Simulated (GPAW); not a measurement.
# Optical spectrum of ScBPd3, level by level

Aim: to see which settings the spectrum of ScBPd3 depends on, and what each costs.

Program: GPAW 26.7.0. Level of theory: DFT, RPBE, plane-wave PAW (GPAW data sets), scalar-relativistic, RPA, optical limit. Results are calculated unless marked as measured.

## (1) Starting point

It takes space group Pm-3m (No. 221, cubic). Conventional cell: a = 4.235 Å, b = 4.235 Å, c = 4.235 Å, α = 90.00°, β = 90.00°, γ = 90.00°. Nearest to Pd lie 2 B at 2.12 Å and 8 Pd at 2.99 Å and 4 Sc at 2.99 Å. Nearest to Sc lie 12 Pd at 2.99 Å. Nearest to B lie 6 Pd at 2.12 Å. Farther neighbours are not listed.

## (2) Ground state

First the ground state: is it a metal or has it a gap?

This step: DFT, RPBE, plane-wave PAW (GPAW data sets), scalar-relativistic, ground state (GPAW 26.7.0).

Contents of gs.py:

```python
from ase import Atoms
from ase.dft.bandgap import bandgap
from gpaw import GPAW, PW, FermiDirac

atoms = Atoms(['Pd', 'Pd', 'Pd', 'Sc', 'B'],
              cell=[[4.23495700, 0.00000000, 0.00000000],
                    [0.00000000, 4.23495700, 0.00000000],
                    [0.00000000, 0.00000000, 4.23495700]],
              scaled_positions=[[0.50000000, 0.00000000, 0.50000000],
                                [0.50000000, 0.50000000, 0.00000000],
                                [0.00000000, 0.50000000, 0.50000000],
                                [0.00000000, 0.00000000, 0.00000000],
                                [0.50000000, 0.50000000, 0.50000000]],
              pbc=[True, True, True])
atoms.calc = GPAW(mode=PW(500), xc='RPBE', kpts={'size': (5, 5, 5), 'gamma': True},
                  occupations=FermiDirac(0.05), maxiter=150, txt='gs.txt')
print('energy (eV)', atoms.get_potential_energy())
print('Fermi level (eV)', atoms.calc.get_fermi_level())
print('valence electrons', atoms.calc.get_number_of_electrons())
print('gap (eV)', bandgap(atoms.calc, output=None)[0])
print('direct gap (eV)', bandgap(atoms.calc, direct=True, output=None)[0])
atoms.calc.write('gs.gpw')
```

Command:

```bash
> OMP_NUM_THREADS=1 python gs.py
```

Numbers of over 12 decimals in the logs are rounded to 6 here.

The log of the run:

```text
__  _  _
 | _ |_)|_||  |
 |__||  | ||/\| - 26.7.0

Versions:
  Python: 3.12.14
  ASE:    3.29.0
  Numpy:  2.5.5
  Scipy:  1.18.1
  Libxc:  7.0.0

Input parameters:
  mode=PW(ecut=500.0),
  kpts=MonkhorstPack(size=(5, 5, 5), gamma=True),
  maxiter=150,
  occupations=Occupations(name='fermi-dirac', width=0.05, fixmagmom=False),
  xc=XC(name='RPBE')

Diagonalizing LCAO Hamiltonian
Converting LCAO to pw mode
[...]
|          0 |       -42.072 |     2.000 |
|        ... |               |           |
|         24 |         6.203 |     2.000 |
|         25 |         7.438 |     2.000 |
[...]
|         39 |        14.717 |     0.000 |
|        ... |               |           |
|         41 |        16.059 |     0.000 |

No gap
No difference between direct/indirect transitions

--- standard output ---
energy (eV) -23.042701
Fermi level (eV) 9.007791
valence electrons 62.0
gap (eV) 0.0
direct gap (eV) 0.0
[key lines of the parts left out:]
Converged in 14 steps
Free energy:     -23.058230
dipole moment: (-23.976632, -23.976632, -23.976632)  # |e|*Ang
```

Run time: 28 s. Hardware: 1 thread of Arm Neoverse V1, shared host; peak memory 0.2 GiB.

Read-outs, printed or worked out from the files:

* energy: -23.04 eV
* Fermi energy: 9.008 eV
* electrons: 62

There are states at the Fermi level within the smearing, so the occupations stay smeared and the carriers get a Drude term.

## (3) Bands for the response

At the fixed density, many empty bands are solved on the mesh of the response, since the spectrum sums over them.

This step: DFT, RPBE, plane-wave PAW (GPAW data sets), scalar-relativistic, bands at fixed density (GPAW 26.7.0).

Contents of nscf.py:

```python
from ase.dft.bandgap import bandgap
from gpaw import GPAW, FermiDirac

calc = GPAW('gs.gpw').fixed_density(kpts={'size': (8, 8, 8), 'gamma': True}, nbands=64, convergence={'bands': 58},
                                    occupations=FermiDirac(0.05), txt='nscf.txt')
print('gap (eV)', bandgap(calc, output=None)[0])
print('direct gap (eV)', bandgap(calc, direct=True, output=None)[0])
print('top band over the Fermi level (eV)', min(calc.get_eigenvalues(kpt=k)[57] for k in range(len(calc.get_ibz_k_points()))) - calc.get_fermi_level())
calc.write('full.gpw', mode='all')
```

Command:

```bash
> OMP_NUM_THREADS=1 python nscf.py
```

The log of the run:

```text
Diagonalizing LCAO Hamiltonian
Converting LCAO to pw mode
convergence criteria:
- Maximum integral of absolute [eigenst]ate change: 4e-08 eV^2 / valence electron
maximum number of iterations: 150

SCF iterations
|iter     |      energy | eigst |  dens |
|iter:   1||             | +2.52 |       |
|iter:   2||             | +1.68 |       |
|iter:   3||             | +0.90 |       |
[...]
|iter:  27||             | -7.14 |       |
|iter:  28||             | -7.30 |       |
|iter:  29||             | -7.47c|       |
SCF steps: 29
  __  _  _
 | _ |_)|_||  |
 |__||  | ||/\| - 26.7.0

Versions:
  Python: 3.12.14
  ASE:    3.29.0
  Numpy:  2.5.5
  Scipy:  1.18.1
  Libxc:  7.0.0

Input parameters:
  mode=PW(ecut=500.0),
  convergence={'bands': 58},
  gpts=array([24, 24, 24]),
  kpts=MonkhorstPack(size=(8, 8, 8), gamma=True),
  maxiter=150,
  nbands=64,
  occupations=Occupations(name='fermi-dirac', width=0.05, fixmagmom=False),
  parallel={},
  xc=XC(name='RPBE')

--- standard output ---
gap (eV) 0.0
direct gap (eV) 0.0
top band over the Fermi level (eV) 19.930638
```

Run time: 3.8 min. Hardware: 1 thread; peak memory 0.29 GiB.

## (4) Dielectric function, RPA

Local fields let the induced charge screen the field inside the cell, which as a rule lowers ε, most along directions where the density is uneven.

This step: DFT, RPBE, plane-wave PAW (GPAW data sets), scalar-relativistic, RPA, optical limit (GPAW 26.7.0).

Contents of df.py:

```python
from gpaw.response.df import DielectricFunction

df = DielectricFunction('full.gpw', frequencies={'type': 'nonlinear', 'domega0': 0.03, 'omega2': 8},
                        ecut=50,
                        eta=0.05,
                        nbands=58,
                        rate=0.05,
                        txt='df.txt')
for direction in ['x']:
    df.get_dielectric_function(xc='RPA', direction=direction, filename=f'df_{direction}.csv')
```

Command:

```bash
> OMP_NUM_THREADS=1 python df.py
```

The log of the run:

```text
Using integrator: PointIntegrator
NonLinearFrequencyDescriptor(from 0.000 to 74.322 eV, 512 points)
Nonperiodic BCs:  [False False False]
Using integrator: PointIntegrator
NonLinearFrequencyDescriptor(from 0.000 to 74.322 eV, 512 points)
Nonperiodic BCs:  [False False False]
Using integrator: PointIntegrator

Calculating chi0 body with:
    Ground state adapter containing:
    Number of spins: 1
    Number of kpoints: 512
    Number of irreducible kpoints: 35
    Number of completely occupied states: 29
    Number of partially occupied states: 35

[...]
Integral kind: spectral function wings

Calculating drude chi0 with:
    Number of frequency points:512
    Plasma frequency decay rate: 0.05 eV

    Ground state adapter containing:
    Number of spins: 1
    Number of kpoints: 512
    Number of irreducible kpoints: 35
    Number of completely occupied states: 29
    Number of partially occupied states: 35

Symmetries of q_c:
    Direct symmetries (Uq -> q): 48
    Indirect symmetries (TUq -> q): 0
In total 48 allowed symmetries.

35 groups of equivalent kpoints. 93.1640625% reduction.

Integral kind: intraband
Plasma frequency:
[[3.26-0.j 0.  +0.j 0.  +0.j]
 [0.  +0.j 3.26-0.j 0.  +0.j]
 [0.  +0.j 0.  +0.j 3.26-0.j]]
```

Elapsed: 26 s, on 1 thread; peak memory 0.38 GiB.

Sum at mesh points, not converged in k. Im ε, E ∥ x against photon energy; read off at these points:

| photon energy (eV) | Im ε, E ∥ x |
| --- | --- |
| 0.5 | 76.7 |
| 1.0 | 14.3 |
| 1.5 | 8.10 |
| 2.0 | 24.8 |
| 2.5 | 9.77 |
| 3.0 | 12.5 |
| 3.5 | 9.03 |
| 4.0 | 10.1 |
| 4.5 | 8.67 |
| 5.0 | 4.51 |
| 5.5 | 4.56 |
| 6.0 | 5.29 |
| 6.5 | 5.33 |
| 7.0 | 2.71 |
| 7.5 | 2.77 |
| 8.0 | 2.29 |
| 8.5 | 2.84 |
| 9.0 | 2.64 |
| 9.5 | 2.62 |
| 10.0 | 2.89 |
| 10.5 | 2.52 |
| 11.0 | 2.13 |
| 11.5 | 2.03 |
| 12.0 | 1.47 |
| 12.5 | 1.77 |
| 13.0 | 0.838 |
| 13.5 | 0.832 |
| 14.0 | 1.31 |
| 14.5 | 0.840 |
| 15.0 | 0.883 |
| 15.5 | 0.690 |
| 16.0 | 0.983 |
| 16.5 | 0.989 |
| 17.0 | 1.10 |
| 17.5 | 1.22 |
| 18.0 | 0.976 |
| 18.5 | 1.15 |
| 19.0 | 0.970 |
| 19.5 | 0.844 |

The Im ε, E ∥ x has a distinct peak at 2.02 eV. 

## (5) Tetrahedron sum

Another way to do the sum over the zone.

df.py: that of step 4 with these lines changed.

```diff
@@ -6,2 +6,3 @@
                         nbands=58,
+                        integrationmode='tetrahedron integration',
                         rate=0.05,
```

Command:

```bash
> OMP_NUM_THREADS=1 python df.py
```

The log of the run:

```text
Using integrator: TetrahedronIntegrator
NonLinearFrequencyDescriptor(from 0.000 to 74.322 eV, 512 points)
Nonperiodic BCs:  [False False False]
Using integrator: TetrahedronIntegrator
NonLinearFrequencyDescriptor(from 0.000 to 74.322 eV, 512 points)
Nonperiodic BCs:  [False False False]
Using integrator: TetrahedronIntegrator

Calculating chi0 body with:
    Ground state adapter containing:
    Number of spins: 1
    Number of kpoints: 512
    Number of irreducible kpoints: 35
    Number of completely occupied states: 29
    Number of partially occupied states: 35

[...]
In total 48 allowed symmetries.

35 groups of equivalent kpoints. 93.1640625% reduction.

Calculating drude chi0 with:
    Number of frequency points:512
    Plasma frequency decay rate: 0.05 eV

    Ground state adapter containing:
    Number of spins: 1
    Number of kpoints: 512
    Number of irreducible kpoints: 35
    Number of completely occupied states: 29
    Number of partially occupied states: 35

Symmetries of q_c:
    Direct symmetries (Uq -> q): 48
    Indirect symmetries (TUq -> q): 0
In total 48 allowed symmetries.

35 groups of equivalent kpoints. 93.1640625% reduction.

Plasma frequency:
[[3.39+0.j 0.  +0.j 0.  +0.j]
 [0.  +0.j 3.39+0.j 0.  +0.j]
 [0.  +0.j 0.  +0.j 3.39+0.j]]
```

Wall time 31 s (1 thread); peak memory 0.39 GiB.

The tetrahedron sum gives smoother curves; where it departs from the point sum, at least one of the two isn't converged on this mesh.

The Im ε has structure finer than the step of the table below, so its rows give means over 1 eV, whole bins alone (the curve runs from 0.305 to 19.8 eV). Peaks (eV: height): base run 2.0: 25.4; tetrahedron sum 1.9: 20.0.

The runs together. Table of Im ε by photon energy; means over each step:

| photon energy (eV) | base run | tetrahedron sum |
| --- | --- | --- |
| 1 | 21.3 | 27.7 |
| 2 | 16.0 | 15.7 |
| 3 | 10.3 | 10.4 |
| 4 | 8.78 | 8.75 |
| 5 | 5.71 | 5.88 |
| 6 | 5.31 | 5.30 |
| 7 | 3.45 | 3.41 |
| 8 | 2.29 | 2.43 |
| 9 | 2.78 | 2.80 |
| 10 | 2.83 | 2.77 |
| 11 | 2.37 | 2.36 |
| 12 | 1.67 | 1.70 |
| 13 | 1.02 | 1.09 |
| 14 | 1.08 | 1.06 |
| 15 | 0.856 | 0.869 |
| 16 | 0.872 | 0.904 |
| 17 | 1.07 | 1.07 |
| 18 | 1.08 | 1.05 |
| 19 | 0.967 | 0.968 |

## (6) ALDA kernel

The adiabatic LDA kernel adds short-range exchange and correlation to the response; in crystals it binds no excitons.

This step: DFT, RPBE, plane-wave PAW (GPAW data sets), scalar-relativistic, linear-response TDDFT with the ALDA kernel, optical limit (GPAW 26.7.0).

Contents of df.py:

```python
from gpaw.response.df import DielectricFunction

df = DielectricFunction('full.gpw', frequencies={'type': 'nonlinear', 'domega0': 0.03, 'omega2': 8},
                        ecut=50,
                        eta=0.05,
                        nbands=58,
                        rate=0.05,
                        txt='df.txt')
for direction in ['x']:
    df.get_dielectric_function(xc='ALDA', direction=direction, filename=f'df_{direction}.csv')
```

Command:

```bash
> OMP_NUM_THREADS=1 python df.py
```

The log of the run:

```text
Using integrator: PointIntegrator
NonLinearFrequencyDescriptor(from 0.000 to 74.322 eV, 512 points)
Nonperiodic BCs:  [False False False]
Using integrator: PointIntegrator
NonLinearFrequencyDescriptor(from 0.000 to 74.322 eV, 512 points)
Nonperiodic BCs:  [False False False]
Using integrator: PointIntegrator

Calculating chi0 body with:
    Ground state adapter containing:
    Number of spins: 1
    Number of kpoints: 512
    Number of irreducible kpoints: 35
    Number of completely occupied states: 29
    Number of partially occupied states: 35

[...]
Integral kind: spectral function wings

Calculating drude chi0 with:
    Number of frequency points:512
    Plasma frequency decay rate: 0.05 eV

    Ground state adapter containing:
    Number of spins: 1
    Number of kpoints: 512
    Number of irreducible kpoints: 35
    Number of completely occupied states: 29
    Number of partially occupied states: 35

Symmetries of q_c:
    Direct symmetries (Uq -> q): 48
    Indirect symmetries (TUq -> q): 0
In total 48 allowed symmetries.

35 groups of equivalent kpoints. 93.1640625% reduction.

Integral kind: intraband
Plasma frequency:
[[3.26-0.j 0.  +0.j 0.  +0.j]
 [0.  +0.j 3.26-0.j 0.  +0.j]
 [0.  +0.j 0.  +0.j 3.26-0.j]]
```

Wall time 30 s (1 thread); peak memory 0.7 GiB.

The runs together. Table of Im ε by photon energy; read off at these points:

| photon energy (eV) | base run | ALDA kernel |
| --- | --- | --- |
| 0.5 | 76.7 | 76.5 |
| 1.0 | 14.3 | 14.3 |
| 1.5 | 8.10 | 8.12 |
| 2.0 | 24.8 | 25.1 |
| 2.5 | 9.77 | 9.83 |
| 3.0 | 12.5 | 12.7 |
| 3.5 | 9.03 | 9.13 |
| 4.0 | 10.1 | 10.2 |
| 4.5 | 8.67 | 8.84 |
| 5.0 | 4.51 | 4.61 |
| 5.5 | 4.56 | 4.65 |
| 6.0 | 5.29 | 5.30 |
| 6.5 | 5.33 | 5.32 |
| 7.0 | 2.71 | 2.69 |
| 7.5 | 2.77 | 2.76 |
| 8.0 | 2.29 | 2.29 |
| 8.5 | 2.84 | 2.83 |
| 9.0 | 2.64 | 2.64 |
| 9.5 | 2.62 | 2.60 |
| 10.0 | 2.89 | 2.86 |
| 10.5 | 2.52 | 2.50 |
| 11.0 | 2.13 | 2.11 |
| 11.5 | 2.03 | 2.02 |
| 12.0 | 1.47 | 1.48 |
| 12.5 | 1.77 | 1.76 |
| 13.0 | 0.838 | 0.840 |
| 13.5 | 0.832 | 0.836 |
| 14.0 | 1.31 | 1.31 |
| 14.5 | 0.840 | 0.838 |
| 15.0 | 0.883 | 0.897 |
| 15.5 | 0.690 | 0.706 |
| 16.0 | 0.983 | 1.01 |
| 16.5 | 0.989 | 1.02 |
| 17.0 | 1.10 | 1.13 |
| 17.5 | 1.22 | 1.27 |
| 18.0 | 0.976 | 0.985 |
| 18.5 | 1.15 | 1.17 |
| 19.0 | 0.970 | 0.999 |
| 19.5 | 0.844 | 0.865 |

The Im ε (base run) has a distinct peak at 2.02 eV. 

## (7) Coarser mesh, 4×4×4

The spectrum is a sum over the zone, so the mesh is the first thing to converge.

This step: DFT, RPBE, plane-wave PAW (GPAW data sets), scalar-relativistic, bands at fixed density (GPAW 26.7.0).

nscf.py: that of step 3 with these lines changed.

```diff
@@ -3,3 +3,3 @@
 
-calc = GPAW('gs.gpw').fixed_density(kpts={'size': (8, 8, 8), 'gamma': True}, nbands=64, convergence={'bands': 58},
+calc = GPAW('gs.gpw').fixed_density(kpts={'size': (4, 4, 4), 'gamma': True}, nbands=64, convergence={'bands': 58},
                                     occupations=FermiDirac(0.05), txt='nscf.txt')
```

Command:

```bash
> OMP_NUM_THREADS=1 python nscf.py
```

The log of the run:

```text
Diagonalizing LCAO Hamiltonian
Converting LCAO to pw mode
convergence criteria:
- Maximum integral of absolute [eigenst]ate change: 4e-08 eV^2 / valence electron
maximum number of iterations: 150

SCF iterations
|iter     |      energy | eigst |  dens |
|iter:   1||             | +2.54 |       |
|iter:   2||             | +1.68 |       |
|iter:   3||             | +0.92 |       |
[...]
|iter:  26||             | -7.12 |       |
|iter:  27||             | -7.21 |       |
|iter:  28||             | -7.42c|       |
SCF steps: 28
  __  _  _
 | _ |_)|_||  |
 |__||  | ||/\| - 26.7.0

Versions:
  Python: 3.12.14
  ASE:    3.29.0
  Numpy:  2.5.5
  Scipy:  1.18.1
  Libxc:  7.0.0

Input parameters:
  mode=PW(ecut=500.0),
  convergence={'bands': 58},
  gpts=array([24, 24, 24]),
  kpts=MonkhorstPack(size=(4, 4, 4), gamma=True),
  maxiter=150,
  nbands=64,
  occupations=Occupations(name='fermi-dirac', width=0.05, fixmagmom=False),
  parallel={},
  xc=XC(name='RPBE')

--- standard output ---
gap (eV) 0.0
direct gap (eV) 0.0
top band over the Fermi level (eV) 19.930638
```

The job ended after 67 s (1 thread; peak memory 0.22 GiB).

## (8) Dielectric function on the coarser mesh, 4×4×4

This step: DFT, RPBE, plane-wave PAW (GPAW data sets), scalar-relativistic, RPA, optical limit (GPAW 26.7.0).

df.py: that of step 6 with these lines changed.

```diff
@@ -9,2 +9,2 @@
 for direction in ['x']:
-    df.get_dielectric_function(xc='ALDA', direction=direction, filename=f'df_{direction}.csv')
+    df.get_dielectric_function(xc='RPA', direction=direction, filename=f'df_{direction}.csv')
```

Command:

```bash
> OMP_NUM_THREADS=1 python df.py
```

The log of the run:

```text
Using integrator: PointIntegrator
NonLinearFrequencyDescriptor(from 0.000 to 74.322 eV, 512 points)
Nonperiodic BCs:  [False False False]
Using integrator: PointIntegrator
NonLinearFrequencyDescriptor(from 0.000 to 74.322 eV, 512 points)
Nonperiodic BCs:  [False False False]
Using integrator: PointIntegrator

Calculating chi0 body with:
    Ground state adapter containing:
    Number of spins: 1
    Number of kpoints: 64
    Number of irreducible kpoints: 10
    Number of completely occupied states: 29
    Number of partially occupied states: 35

[...]
Integral kind: spectral function wings

Calculating drude chi0 with:
    Number of frequency points:512
    Plasma frequency decay rate: 0.05 eV

    Ground state adapter containing:
    Number of spins: 1
    Number of kpoints: 64
    Number of irreducible kpoints: 10
    Number of completely occupied states: 29
    Number of partially occupied states: 35

Symmetries of q_c:
    Direct symmetries (Uq -> q): 48
    Indirect symmetries (TUq -> q): 0
In total 48 allowed symmetries.

10 groups of equivalent kpoints. 84.375% reduction.

Integral kind: intraband
Plasma frequency:
[[3.79-0.j 0.  -0.j 0.  +0.j]
 [0.  -0.j 3.79-0.j 0.  +0.j]
 [0.  +0.j 0.  +0.j 3.79-0.j]]
```

Elapsed: 10 s, on 1 thread; peak memory 0.37 GiB.

The sum runs over mesh points 0.37 Å⁻¹ apart with no interpolation, so peaks are partly noise of the mesh, and the Drude plasma energy, a sum over the Fermi surface, isn't converged.

The Im ε has structure finer than the step of the table below, so its rows give means over 1 eV, whole bins alone (the curve runs from 0.305 to 19.8 eV). Peaks (eV: height): base run 2.0: 25.4; dielectric function on the coarser mesh, 4×4×4 0.4: 226, 1.8: 39.8.

The runs together. Table of Im ε by photon energy; means over each step:

| photon energy (eV) | base run | dielectric function on the coarser mesh, 4×4×4 |
| --- | --- | --- |
| 1 | 21.3 | 20.9 |
| 2 | 16.0 | 15.6 |
| 3 | 10.3 | 10.6 |
| 4 | 8.78 | 9.22 |
| 5 | 5.71 | 6.16 |
| 6 | 5.31 | 5.51 |
| 7 | 3.45 | 3.77 |
| 8 | 2.29 | 2.17 |
| 9 | 2.78 | 2.72 |
| 10 | 2.83 | 3.28 |
| 11 | 2.37 | 2.16 |
| 12 | 1.67 | 1.68 |
| 13 | 1.02 | 0.896 |
| 14 | 1.08 | 1.26 |
| 15 | 0.856 | 0.942 |
| 16 | 0.872 | 0.895 |
| 17 | 1.07 | 1.00 |
| 18 | 1.08 | 1.06 |
| 19 | 0.967 | 0.989 |

## (9) Results

**Reading.** The carriers' damping of 0.05 eV is typed, not computed; it shapes the response at the lowest energies. The curves end at 20 eV, about where the summed bands run out. In this version of GPAW the matrix elements of the optical limit are incomplete, which can lower ε − 1 by up to a tenth where first-row anions or d states rule, and shift it by more in d metals. GPAW's carrier term has the form −ωp²/(ω + i·rate)², which damps like twice the rate and fails at low energy, so the curves leave the lowest energies out. In the base run the sum runs over mesh points 0.19 Å⁻¹ apart with no interpolation, so peaks are partly noise of the mesh, and the Drude plasma energy, a sum over the Fermi surface, isn't converged.

[Machine, clock and banner lines and Python warnings are left out of the logs.]

[Logs are printed without paths, hosts, clocks, repeated set-up lines and the standing remarks that a program may print on its own settings, such as how far it seeks lower states.]

[Hosts, paths, dates, database ids (printed as entryN), source tags and the programs' standing remarks are cut or masked in the printed files.]
